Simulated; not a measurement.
Records of electronic-structure calculations.

**LaMgNi4: which magnetic order is lowest**

Symmetry: F-43m, No. 216, cubic system. Conventional cell: a = 7.073 Å, b = 7.073 Å, c = 7.073 Å, α = 90.00°, β = 90.00°, γ = 90.00°. La has 12 Ni at 2.94 Å and 4 Mg at 3.06 Å nearest. Nearest to Mg lie 12 Ni at 2.93 Å and 4 La at 3.06 Å. Nearest to Ni lie 6 Ni at 2.47 to 2.54 Å and 3 Mg at 2.93 Å and 3 La at 2.94 Å. Farther neighbours are not listed.

```xyz
6
Lattice="0.0000 3.5367 3.5367 3.5367 0.0000 3.5367 3.5367 3.5367 0.0000" Properties=species:S:1:pos:R:3 pbc="T T T"
La    0.0000    0.0000    0.0000
Mg    1.7683    1.7683    1.7683
Ni    4.4083    4.4083    4.4083
Ni    2.6651    2.6651    4.4083
Ni    4.4083    2.6651    2.6651
Ni    2.6651    4.4083    2.6651
```

```yaml
method: PBEsol; plane-wave spin-polarised DFT, collinear, default PAW files, self-consistent single point (and 1 further level or step)
program: unnamed code
settings_of_one_run: cutoff 420 eV, 8×8×8 k-mesh, Fermi-Dirac occupations, smearing width 0.1 eV, search for lower states off, start orbitals atoms, PAW set soft 2
cost: 2 runs, 58 s in all on 4 threads of Arm Neoverse V2, shared host (the runs of this entry)
notes: The program’s warnings: seeded moment not kept. Functional: PBEsol. The cell is a computed entry of a database, at its computed volume; whether it is the phase that this substance takes at low temperature was not checked, so the results belong to this structure alone. The program’s own search for lower states was off in the run that this rests on.
lowest_state_found: non-magnetic
starts_that_kept_a_moment: 0 of 2
```

None of the 2 starts keeps a moment, so these runs find no magnetism at this level; orders in larger cells may still exist. The runs' energies spread over under 0.001 meV an atom.

[Logs and program files are shortened in this print: banners, set-up blocks, solver, clock and traceback lines can be left out without a mark of their own.]

[Logs are printed without paths, hosts, clocks, repeated set-up lines and the standing remarks that a program may print on its own settings, such as how far it seeks lower states.]

[Hosts, paths, dates, database ids (printed as entryN), source tags and the programs' standing remarks are cut or masked in the printed files.]

[Where a cell is said to come from a database of computed structures, the database is the Materials Project.]
